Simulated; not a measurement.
# The substitutional impurity W_Al in Al2O3 (R-3c) at charge +1, part 2 of 2

Wanted: the geometry of W_Al at charge +1 in Al2O3 (R-3c), and the states that it brings. We take a cell of 80 host atoms with 1 Al taken out and 1 W put in.

Plane-wave PAW DFT, PBEsol; relaxation and single points of a defect supercell at fixed charge in a uniform background.

So far: The structure; Relaxing the atoms, PBEsol.

## (2) Relaxing the atoms, PBEsol (continued)

Level of this step: plane-wave PAW DFT, PBEsol; relaxation of all atoms of a defect supercell at fixed charge in a uniform background; PAW set soft_1.

The steps of the relaxation:

| step | energy less that of the first step (eV) | largest force component (eV/Å) |
| --- | --- | --- |
| 1 | 0.0000 | 4.8013 |
| 2 | -2.5587 | 1.1574 |
| 3 | -3.3568 | 0.4694 |
| 4 | -3.3663 | 0.0625 |
| 5 | -3.3667 | 0.0068 |

The atoms that moved most (Å, from the sites as typed, ahead of the random displacement, the mean shift of all atoms taken out):

| atom | dx | dy | dz | length |
| --- | --- | --- | --- | --- |
| O20 | -0.040 | -0.091 | 0.038 | 0.106 |
| O26 | -0.059 | 0.080 | 0.038 | 0.106 |
| O49 | 0.098 | 0.011 | 0.038 | 0.106 |
| Al1 | 0.000 | 0.000 | -0.103 | 0.103 |
| Al63 | -0.001 | 0.079 | -0.004 | 0.080 |
| Al53 | 0.069 | -0.039 | -0.004 | 0.080 |
| Al33 | -0.068 | -0.041 | -0.004 | 0.079 |
| O47 | 0.001 | 0.061 | -0.047 | 0.077 |

The largest force component ends at 0.0068 eV/Å, within the tolerance of 0.02 eV/Å. The energy fell by 3.37 eV, counted from the randomly displaced start.

Neighbours of W2 at the end:

| atom | distance (Å) |
| --- | --- |
| O26 | 1.969 |
| O49 | 1.969 |
| O20 | 1.969 |
| O25 | 2.039 |
| O18 | 2.039 |
| O47 | 2.040 |
| Al1 | 2.751 |
| Al33 | 2.876 |
| Al63 | 2.876 |
| Al53 | 2.876 |

## (3) Levels and charges at this geometry

The relaxed structure is kept and the sampling changed to a 2×2×2 shifted mesh. This run also reports how far each state near the gap is spread.

The sampling is now a 2×2×2 shifted mesh.

Input file qp1.point/input.yaml:

```yaml
crystal:
  checkpoint: "../qp1.relax_smeared.run"
  host: checkpoint
total_charge: 1
basis:
  ecutwfc: 420
  xc_grid: 2
hamiltonian:
  xc: pbesol
  pseudopotentials: { kind: paw, paw: { folder: soft_1 }, xc_functional: pbe }
kpoints:
  mp_grid: { grid: [2, 2, 2], shift: [0.5, 0.5, 0.5] }
scf:
  occupations: { method: fermi_dirac, width: 0.01 }
  max_iter: 60
output:
  forces: true
  eigenvalues: true
  charged_corrections:
    epsilon: [3.29, 3.29, 3.26]
    static_epsilon: [9.66, 9.66, 11.75]
    defect_position: [0.426023, 0.426023, 0.426023]
  eigenstates: { localisation: true }
  populations: true
checkpoint:
  read: "../qp1.relax_smeared.run"
  write: "../qp1.point.run"
  compress: false
  write_wavefunctions: false
  write_every: 100000
```

Launch:

```console
$ dft run input.yaml --threads 4 --pin off --max-ram 15073MiB --backend cpu --events-out ev --progress --plain --runs-dir out
```

Numbers of over 12 decimals in the logs are rounded to 6 here.

Log:

```text
[...]
crystal.checkpoint: the structure is that of <dir>, a `relax` run, at its step 5: its result, under pbesol at a charge of 1 e; 80 atoms read, 0 with a starting moment; crystal.structure_sha256 for this input is
[...]
Crystal: 80 atoms, lattice volume = 684.717 Å³
Basis set: ecut = 420 eV, 13355 PW (Γ), exchange–correlation on 144×144×144 points (8 copies of the dense FFT grid, shifted against one another)
Bands: 277, of which v1, the nominal top of the filled ones, is band 197 counted from 1 (196 counted from 0)
Symmetry: 1 space group operations
[...]
k-points: 4 of 8 (time reversal used)
[...]
Stability of the state it starts from, as read at its close in the unpolarized treatment: not read negative (Ritz values of 1 − χ₀K, real part plus size of imaginary part, from 1.2 to 1.3, by its mixing steps under no symmetry)
[...]
iter 1 solved again at ethr=1.75e-6 eV; its pass at ethr=3.10e-3 eV (dr2=6.88e-3 eV) is discarded
[...]
SCF iter  18: F=-53568.032995 eV  HF=-53568.032995 eV  |F-HF|=2.62e-8  |Δ(HF+E_count)|=   9.58e-9  Δρ=2.36e-6  dr2=3.77e-8  ethr=2.54e-11  ⟨swp⟩=5.2  Hψ=2511  notcnv=0
SCF 1 converged in 18 iterations: F = -53568.032995 eV  dr2 = 3.77e-8
[...]
SCF converged after 18 iterations
Free energy (F): -53568.032995 eV
[...]
Internal energy: -53567.998573 eV  (E = F + TS)
E sigma→0 (E₀):  -53568.015784 eV
Entropy (-TS):   -0.034423 eV (-0.430 meV/atom)
Fermi energy:    11.707663 eV
[...]
--- Forces (eV/Å), atoms counted from 1 ---
  atom   1  Al    -0.00026250    -0.00062419    -0.00199707
  atom   2  W      0.00177990    -0.00234245    -0.01514617
  [... 15 atoms left out ...]
  atom  18  O      0.00158511     0.00079813    -0.00251335
  [... 1 atom left out ...]
  atom  20  O     -0.01343651     0.00117547     0.01320618
  [... 4 atoms left out ...]
  atom  25  O      0.00001497     0.00002109    -0.00315017
  atom  26  O      0.00633308     0.01528782     0.01549696
  [... 6 atoms left out ...]
  atom  33  Al     0.00707469     0.00453626     0.00716805
  [... 13 atoms left out ...]
  atom  47  O     -0.00293745    -0.00155797    -0.00158114
  [... 1 atom left out ...]
  atom  49  O      0.00947975    -0.01208591     0.01502623
  [... 13 atoms left out ...]
  atom  63  Al    -0.00025236    -0.00961656     0.00872495
  [... 17 atoms left out ...]
  max |Σ_I F_I| component: 1.39e-5 eV/Å
[...]
F Makov-Payne    = n/a  (the rows are of the electrons' constant alone; dft place-levels tells what screens the charge)
[...]
--- Band table (eV) ---
[...]
[... further k-points left out ...]
--- Löwdin populations: 80 sites ---
  site symbol       q [e]
     0     Al      1.7511
     1      W     12.5203
  [... 15 atoms left out ...]
    17      O      6.6959
  [... 1 atom left out ...]
    19      O      6.6760
  [... 4 atoms left out ...]
    24      O      6.6958
    25      O      6.6756
  [... 6 atoms left out ...]
    32     Al      1.7575
  [... 13 atoms left out ...]
    46      O      6.6959
  [... 1 atom left out ...]
    48      O      6.6759
  [... 13 atoms left out ...]
    62     Al      1.7575
  [... 17 atoms left out ...]
  spilling = 0.007648 (of n_electrons = 394.000000)
```

Elapsed: 1.7 min, on 4 threads of Arm Neoverse V1, shared host; peak memory 3.7 GiB.

Under PBEsol at a 2×2×2 shifted mesh the largest force component on this structure is 0.02 eV/Å.

From eigenstates.tsv, first k-point; energies on the run's zero. The participation number counts the atoms that a state is spread over, of 80; bands count from 0.

| spin | band | energy (eV) | occupation | participation | largest share on | share |
| --- | --- | --- | --- | --- | --- | --- |
| both | 193 | 7.623 | 2.00 | 31.2 | O35 | 0.06 |
| both | 194 | 7.775 | 2.00 | 48.4 | O39 | 0.03 |
| both | 195 | 7.790 | 2.00 | 47.3 | O37 | 0.03 |
| both | 196 | 11.703 | 1.21 | 2.5 | W2 | 0.62 |
| both | 197 | 11.713 | 0.72 | 2.6 | W2 | 0.61 |
| both | 198 | 11.717 | 0.58 | 2.5 | W2 | 0.61 |
| both | 199 | 14.209 | 0.00 | 78.8 | Al1 | 0.02 |
| both | 200 | 15.686 | 0.00 | 77.1 | Al1 | 0.02 |
| both | 201 | 15.871 | 0.00 | 4.4 | W2 | 0.46 |
| both | 202 | 15.886 | 0.00 | 4.4 | W2 | 0.46 |
| both | 203 | 16.745 | 0.00 | 72.4 | Al1 | 0.03 |

Valence electrons by atom (Löwdin), nearest atoms first, with the excess over far atoms of the same element, which can also hold differences between inequivalent host sites (the log counts sites from 0):

| atom | distance from the centre (Å) | electrons | excess |
| --- | --- | --- | --- |
| W2 | 0.01 | 12.520 | - |
| O26 | 1.96 | 6.676 | -0.095 |
| O20 | 1.97 | 6.676 | -0.095 |
| O49 | 1.97 | 6.676 | -0.095 |
| O25 | 2.04 | 6.696 | -0.075 |
| O47 | 2.04 | 6.696 | -0.075 |
| O18 | 2.05 | 6.696 | -0.075 |
| Al1 | 2.76 | 1.751 | 0.015 |

## (4) Summary of results

| Item | Value |
| --- | --- |
| charge | +1 |
| total moment | none, the run has no spin polarisation |
| energy over the lowest state of this charge, uncorrected | 0.61 eV |
| energy gained in the first finished relaxation of this state as set up | 3.37 eV, from the randomly displaced start |
| largest displacement from the ideal sites | 0.11 Å |
| neighbours of W2 | O 1.97, O 1.97, O 1.97, O 2.04, O 2.04, O 2.04 Å |
| correction by place-levels, image charge and alignment (PBEsol) | 0.57 eV |
| move of W2 off its site | 0.01 Å |
| states at the filling edge | filled in part |

**Reading.** At charge +1 the cell relaxes by 3.37 eV from its start (a figure that depends in part on that start) in its first finished relaxation; after the last one (PBEsol) atoms stand up to 0.11 Å from the ideal sites. place-levels (PBEsol) holds charge +1 at 2 μB (lowest) and 0 μB (0.61 eV over the lowest), and puts (+2/+1) at 2.40 eV and (+1/0) at 3.42 eV above the valence top, with a gap of 6.04 eV. Another run of this charge, with another spin or start, lies 0.61 eV lower under PBEsol at a 2×2×2 shifted mesh, so this is not the ground state. The energy fell by 3.367 eV from the randomly displaced start; against the sites as typed, O20 ends farthest off, by 0.11 Å, once the mean shift is taken out. Under PBEsol at a 2×2×2 shifted mesh, some levels at the filling edge are filled in part, under a smearing of 0.01 eV. Fixed occupations did not converge here, and a width of 0.01 eV did. Keep in mind: PBEsol makes the gap too small and tends to spread out bound carriers; spin–orbit coupling, which can matter with heavy atoms, is left out.

[Logs are printed without paths, hosts, clocks, repeated set-up lines and the standing remarks that a program may print on its own settings, such as how far it seeks lower states.]

[Hosts, paths, dates, database ids (printed as entryN), source tags and the programs' standing remarks are cut or masked in the printed files.]

[A defect's name tells the site on which it was built; relaxed atoms can leave that site.]

[For some hosts the program warned that the k-mesh of the response run may be too coarse for force constants and the static dielectric constant; such warnings are not shown here.]
